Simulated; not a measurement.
# Charge state 0 of Si_i (6-fold void) in Si3N4 (P6_3/m), part 2 of 2

How does the lattice of Si3N4 (P6_3/m) respond to Si_i (6-fold void) at charge 0, and which states lie at the filling edge? The model is a cell of 126 host atoms with 1 Si put in.

Plane-wave PAW DFT, PBEsol; relaxation and single points of a defect supercell.

So far: Starting point; Relaxation, PBEsol.

## Step 3: Levels and charges at this geometry

Level of this step: plane-wave PAW DFT, PBEsol; single point of a neutral defect supercell on the structure relaxed with PBEsol; PAW set soft_1.

Defect states can disperse in a cell of this size, so the energy is taken again at a 2×2×2 shifted mesh, on the relaxed structure. This run also reports how far each state near the gap is spread.

The sampling is now a 2×2×2 shifted mesh.

The input, q0.point/input.yaml:

```yaml
crystal:
  checkpoint: "../q0.relax.run"
  host: checkpoint
basis:
  ecutwfc: 420
  xc_grid: 2
hamiltonian:
  xc: pbesol
  pseudopotentials: { kind: paw, paw: { folder: soft_1 }, xc_functional: pbe }
kpoints:
  mp_grid: { grid: [2, 2, 2], shift: [0.5, 0.5, 0.5] }
scf:
  occupations: { method: fermi_dirac, width: 0.01 }
  max_iter: 80
output:
  forces: true
  eigenvalues: true
  charged_corrections:
    epsilon: [4.29, 4.29, 4.37]
    static_epsilon: [8.29, 8.29, 8.25]
    defect_position: [0.0, 1.0, 0.666667]
  eigenstates: { localisation: true }
  populations: true
  band_densities: [{ bands: [v1, v1] }, { bands: [c1, c1] }]
  write_density: true
  write_potential: true
  volumetric_format: npy
checkpoint:
  read: "../q0.relax.run"
  write: "../q0.point.run"
  compress: false
  write_wavefunctions: false
  write_every: 100000
```

On the command line:

```console
$ dft run input.yaml --threads 4 --pin off --max-ram 15073MiB --backend cpu --events-out ev --progress --plain --runs-dir out
```

Numbers of over 12 decimals in the logs are rounded to 6 here.

The program printed:

```text
[...]
crystal.checkpoint: the structure is that of <dir>, a `relax` run, at its step 5: its result, under pbesol at a charge of 0 e; 127 atoms read, 0 with a starting moment; crystal.structure_sha256 for this input is
[...]
Crystal: 127 atoms, lattice volume = 1318.628 Å³
Basis set: ecut = 420 eV, 25805 PW (Γ), exchange–correlation on 180×180×120 points (8 copies of the dense FFT grid, shifted against one another)
Bands: 417, of which v1, the nominal top of the filled ones, is band 290 counted from 1 (289 counted from 0)
Symmetry: 1 space group operations
[...]
k-points: 4 of 8 (time reversal used)
[...]
Stability of the state it starts from, as read at its close in the unpolarized treatment: not read negative (Ritz values of 1 − χ₀K, real part plus size of imaginary part, from 1.1 to 1.4, by its mixing steps under no symmetry)
[...]
iter 1 solved again at ethr=5.03e-8 eV; its pass at ethr=3.10e-3 eV (dr2=2.91e-4 eV) is discarded
[...]
SCF iter   5: F=-61579.834228 eV  HF=-61579.834228 eV  |F-HF|=2.42e-9  |Δ(HF+E_count)|=   5.46e-9  Δρ=1.07e-6  dr2=1.73e-8  ethr=1.72e-11  ⟨swp⟩=14.8  Hψ=11281  notcnv=0
SCF 1 converged in 5 iterations: F = -61579.834228 eV  dr2 = 1.73e-8
[...]
SCF converged after 5 iterations
Free energy (F): -61579.834228 eV
[...]
Internal energy: -61579.834228 eV  (E = F + TS)
E sigma→0 (E₀):  -61579.834228 eV
Fermi energy:    11.666627 eV
[...]
--- Forces (eV/Å), atoms counted from 1 ---
  atom   1  Si     0.00077750     0.00144310     0.00010730
  atom   2  Si     0.00090073     0.00562544    -0.00023939
  [... 40 atoms left out ...]
  atom  43  Si    -0.00688209     0.00410486     0.00472508
  [... 8 atoms left out ...]
  atom  52  Si     0.00392990    -0.00150341    -0.00287596
  [... 16 atoms left out ...]
  atom  69  N     -0.00344838     0.00084112    -0.00294167
  [... 6 atoms left out ...]
  atom  76  N     -0.00184939     0.00488565     0.00022091
  [... 7 atoms left out ...]
  atom  84  N     -0.00347621     0.00499161    -0.00283758
  [... 3 atoms left out ...]
  atom  88  Si    -0.00385454    -0.00410694    -0.00009162
  [... 23 atoms left out ...]
  atom 112  N      0.00404707    -0.00031391     0.00579327
  [... 4 atoms left out ...]
  atom 117  N      0.00972637    -0.00382954     0.00422789
  [... 3 atoms left out ...]
  atom 121  N      0.00760027    -0.00315427    -0.00220287
  [... 5 atoms left out ...]
  atom 127  Si     0.00472052    -0.00522962    -0.00122783
  max |Σ_I F_I| component: 3.28e-6 eV/Å
--- Band table (eV) ---
[...]
[... further k-points left out ...]
--- Löwdin populations: 127 sites ---
  site symbol       q [e]
     0     Si      2.6448
     1     Si      2.6440
  [... 40 atoms left out ...]
    42     Si      2.6823
  [... 8 atoms left out ...]
    51     Si      2.6825
  [... 16 atoms left out ...]
    68      N      5.8546
  [... 6 atoms left out ...]
    75      N      5.8545
  [... 7 atoms left out ...]
    83      N      5.8537
  [... 3 atoms left out ...]
    87     Si      2.6819
  [... 23 atoms left out ...]
   111      N      5.8542
  [... 4 atoms left out ...]
   116      N      5.8547
  [... 3 atoms left out ...]
   120      N      5.8544
  [... 5 atoms left out ...]
   126     Si      4.1490
  spilling = 0.014144 (of n_electrons = 580.000000)
--- Band densities, each state counted as filled ---
  window                                       electrons  max residual (eV)  cut levels
  bands: [v1, v1]                               2.000000             1.9e-9           0
  bands: [c1, c1]                               2.000000             1.9e-4           0
```

Wall time 3.1 min (4 threads of Arm Neoverse V2, shared host); peak memory 8.9 GiB; 12 min of CPU time.

Under PBEsol at a 2×2×2 shifted mesh the largest force component on this structure is 0.01 eV/Å.

From eigenstates.tsv, first k-point; energies on the run's zero. The participation number counts the atoms that a state is spread over, of 127; bands count from 0.

| spin | band | energy (eV) | occupation | participation | largest share on | share |
| --- | --- | --- | --- | --- | --- | --- |
| both | 284 | 7.900 | 2.00 | 31.5 | N66 | 0.07 |
| both | 285 | 7.902 | 2.00 | 31.3 | N19 | 0.05 |
| both | 286 | 7.948 | 2.00 | 76.3 | N123 | 0.02 |
| both | 287 | 8.023 | 2.00 | 57.0 | N108 | 0.03 |
| both | 288 | 8.291 | 2.00 | 7.7 | Si127 | 0.29 |
| both | 289 | 11.219 | 2.00 | 3.8 | Si127 | 0.50 |
| both | 290 | 12.119 | 0.00 | 7.2 | Si127 | 0.34 |
| both | 291 | 12.148 | 0.00 | 7.0 | Si127 | 0.35 |
| both | 292 | 12.791 | 0.00 | 96.0 | Si57 | 0.02 |
| both | 293 | 12.798 | 0.00 | 102.2 | Si93 | 0.02 |
| both | 294 | 12.902 | 0.00 | 99.2 | Si47 | 0.01 |

Under PBEsol at the first k-point of a 2×2×2 shifted mesh, the highest filled state is spread over 4 of 127 atoms, and the lowest empty one, 0.90 eV above it, is spread over 7 of 127 atoms.

Valence electrons by atom (Löwdin), nearest atoms first, with the excess over far atoms of the same element, which can also hold differences between inequivalent host sites (the log counts sites from 0):

| atom | distance from the centre (Å) | electrons | excess |
| --- | --- | --- | --- |
| Si127 | 0.00 | 4.149 | 1.505 |
| N112 | 2.58 | 5.854 | -0.049 |
| N76 | 2.58 | 5.854 | -0.049 |
| N84 | 2.58 | 5.854 | -0.050 |
| N121 | 2.58 | 5.854 | -0.049 |
| N69 | 2.59 | 5.855 | -0.049 |
| N117 | 2.59 | 5.855 | -0.049 |
| Si88 | 2.83 | 2.682 | 0.038 |

Smooth density of the highest filled band in the ac plane at fractional y = 0.000, through the centre, with atoms of Si and N within 0.45 Å of it.

Values in Å⁻³, 13 rows by 16 columns, each cell a mean:
```
0.01 0.00 0.00 0.00 0.00 0.00 0.00 0.00 0.00 0.00 0.00 0.00 0.00 0.00 0.00 0.01
0.04 0.01 0.00 0.00 0.00 0.00 0.00 0.00 0.00 0.00 0.00 0.00 0.00 0.00 0.01 0.04
0.15 0.05 0.01 0.00 0.00 0.00 0.00 0.00 0.00 0.00 0.00 0.00 0.00 0.00 0.02 0.13
0.12 0.04 0.01 0.00 0.00 0.00 0.00 0.00 0.00 0.00 0.00 0.00 0.00 0.00 0.01 0.10
0.06 0.01 0.00 0.00 0.00 0.00 0.00 0.00 0.00 0.00 0.00 0.00 0.00 0.00 0.01 0.05
0.19 0.04 0.00 0.00 0.00 0.00 0.00 0.00 0.00 0.00 0.00 0.00 0.00 0.00 0.03 0.16
0.08 0.02 0.00 0.00 0.00 0.00 0.00 0.00 0.00 0.00 0.00 0.00 0.00 0.00 0.02 0.07
0.02 0.01 0.00 0.00 0.00 0.00 0.00 0.00 0.00 0.00 0.00 0.00 0.00 0.00 0.00 0.01
0.00 0.00 0.00 0.00 0.00 0.00 0.00 0.00 0.00 0.00 0.00 0.00 0.00 0.00 0.00 0.00
0.00 0.00 0.00 0.00 0.00 0.00 0.00 0.00 0.00 0.00 0.00 0.00 0.00 0.00 0.00 0.00
0.00 0.00 0.00 0.00 0.00 0.00 0.00 0.00 0.00 0.00 0.00 0.00 0.00 0.00 0.00 0.00
0.00 0.00 0.00 0.00 0.00 0.00 0.00 0.00 0.00 0.00 0.00 0.00 0.00 0.00 0.00 0.00
0.00 0.00 0.00 0.00 0.00 0.00 0.00 0.00 0.00 0.00 0.00 0.00 0.00 0.00 0.00 0.00
```
Columns run along a (13.2 Å), rows up along c (8.7 Å). Atoms in or near the plane, at fractional coordinates: Si at (0.21, 0.08), Si at (0.79, 0.25), N at (0.67, 0.25), N at (0.33, 0.08), Si at (0.21, 0.42), Si at (0.78, 0.58), N at (0.66, 0.58), N at (0.33, 0.42), Si at (0.22, 0.75), Si at (0.79, 0.92), N at (0.67, 0.92), N at (0.33, 0.75), Si at (0.00, 0.67).

Smooth density of the lowest empty band in the ac plane at fractional y = 0.000, through the centre, with atoms of Si and N within 0.45 Å of it.

Ten steps, logarithmic in the rise over the least value, from '0' (0.00 × 1e-2 Å⁻³) to '9' (4.48 × 1e-2 Å⁻³), each cell a mean:
```
0000124443100000000000111111222110000
0000023443100000000000012431112210000
0112111333100000000000003431123321000
0245542132100100000000012210135541111
1567776222012100000000000000135642342
4788887410012100000000000000135643665
7899876211002210000000000000234436888
8999752221001110000000010000232258998
8898523321000000000000112000123678998
6776345431000000000000012100125889987
2553356520000000000000002200115788774
0221355420011100000000011101322566542
0000244310134200000000000002331123320
0000122211244100000000000012343200000
0000112221221110000000000012344310000
0000011121100111000000000002344310000
0000001111000011000000000001333210000
0000000111000001000000000000111110000
0000000011000000000000011000001110000
0000011110000000000000000000011110000
0000111100000000000000000000110000000
0000011100000100000000000000110000000
0000012221000000000001100000111000000
0000123442100000000001110001111100000
```
Columns run along a (13.2 Å), rows up along c (8.7 Å). Atoms in or near the plane, at fractional coordinates: Si at (0.21, 0.08), Si at (0.79, 0.25), N at (0.67, 0.25), N at (0.33, 0.08), Si at (0.21, 0.42), Si at (0.78, 0.58), N at (0.66, 0.58), N at (0.33, 0.42), Si at (0.22, 0.75), Si at (0.79, 0.92), N at (0.67, 0.92), N at (0.33, 0.75), Si at (0.00, 0.67).

Valence density in the ac plane at fractional y = 0.000, through the centre, with atoms of Si and N within 0.45 Å of it. It is the smooth field of the valence electrons, not physical close to the nuclei.

Values in e/Å³, 13 rows by 16 columns, each cell a mean:
```
0.0 0.1 0.3 0.3 0.2 0.2 0.1 0.1 0.1 0.4 2.5 1.7 0.3 0.3 0.1 0.0
0.1 0.1 0.3 0.3 0.2 0.3 0.1 0.1 0.1 0.3 2.2 1.5 0.3 0.3 0.1 0.1
0.3 0.2 0.3 0.2 1.0 2.4 0.6 0.1 0.1 0.1 0.3 0.3 0.2 0.3 0.1 0.2
0.4 0.2 0.3 0.2 1.1 2.8 0.7 0.1 0.1 0.1 0.2 0.2 0.2 0.3 0.2 0.4
0.3 0.2 0.3 0.3 0.3 0.5 0.2 0.1 0.1 0.3 1.7 1.1 0.3 0.3 0.2 0.3
0.4 0.2 0.3 0.2 0.1 0.2 0.1 0.1 0.1 0.4 2.9 1.8 0.3 0.3 0.2 0.3
0.1 0.1 0.3 0.3 0.6 1.5 0.4 0.1 0.1 0.2 0.7 0.5 0.3 0.3 0.1 0.1
0.0 0.1 0.3 0.2 1.4 3.3 0.8 0.1 0.1 0.1 0.1 0.1 0.2 0.3 0.1 0.0
0.0 0.1 0.3 0.3 0.5 1.1 0.3 0.1 0.1 0.2 0.9 0.6 0.3 0.3 0.1 0.0
0.0 0.1 0.3 0.2 0.1 0.1 0.1 0.1 0.1 0.4 2.9 2.0 0.3 0.3 0.1 0.0
0.0 0.1 0.3 0.3 0.4 0.7 0.2 0.1 0.1 0.3 1.4 0.9 0.3 0.3 0.1 0.0
0.0 0.1 0.3 0.2 1.3 3.1 0.8 0.1 0.1 0.1 0.2 0.1 0.2 0.3 0.1 0.0
0.0 0.1 0.3 0.3 0.8 2.0 0.5 0.1 0.1 0.1 0.4 0.3 0.2 0.3 0.1 0.0
```
Columns run along a (13.2 Å), rows up along c (8.7 Å). Atoms in or near the plane, at fractional coordinates: Si at (0.21, 0.08), Si at (0.79, 0.25), N at (0.67, 0.25), N at (0.33, 0.08), Si at (0.21, 0.42), Si at (0.78, 0.58), N at (0.66, 0.58), N at (0.33, 0.42), Si at (0.22, 0.75), Si at (0.79, 0.92), N at (0.67, 0.92), N at (0.33, 0.75), Si at (0.00, 0.67).

## Step 4: Outcome

| Property | Result |
| --- | --- |
| charge | 0 |
| total moment | none, the run has no spin polarisation |
| energy gained in the first finished relaxation of this state as set up | 5.04 eV, from the start as set up |
| largest displacement from the places given at the start | 0.08 Å |
| neighbours of Si127 | N 2.58, N 2.58, N 2.58, N 2.58, N 2.58, N 2.59 Å |
| highest filled state at the first k-point | spread over 4 of 127 atoms |
| lowest empty state at the first k-point | 0.90 eV above it, spread over 7 of 127 atoms |

**Reading.** At charge 0 the cell relaxes by 5.04 eV from its start (a figure that depends in part on that start) in its first finished relaxation; after the last one (PBEsol) atoms stand up to 0.08 Å from the places given at the start; at the first k-point the highest filled state is spread over 4 of 127 atoms and the lowest empty one lies 0.90 eV above it. The energy fell by 5.041 eV from the randomly displaced start; against the sites as typed, N121 ends farthest off, by 0.08 Å, once the mean shift is taken out. Keep in mind: the images are only 8.7 Å apart; PBEsol makes the gap too small and tends to spread out bound carriers.

[Logs are printed without paths, hosts, clocks, repeated set-up lines and the standing remarks that a program may print on its own settings, such as how far it seeks lower states.]

[Hosts, paths, dates, database ids (printed as entryN), source tags and the programs' standing remarks are cut or masked in the printed files.]

[A defect's name tells the site on which it was built; relaxed atoms can leave that site.]

[For some hosts the program warned that the k-mesh of the response run may be too coarse for force constants and the static dielectric constant; such warnings are not shown here.]
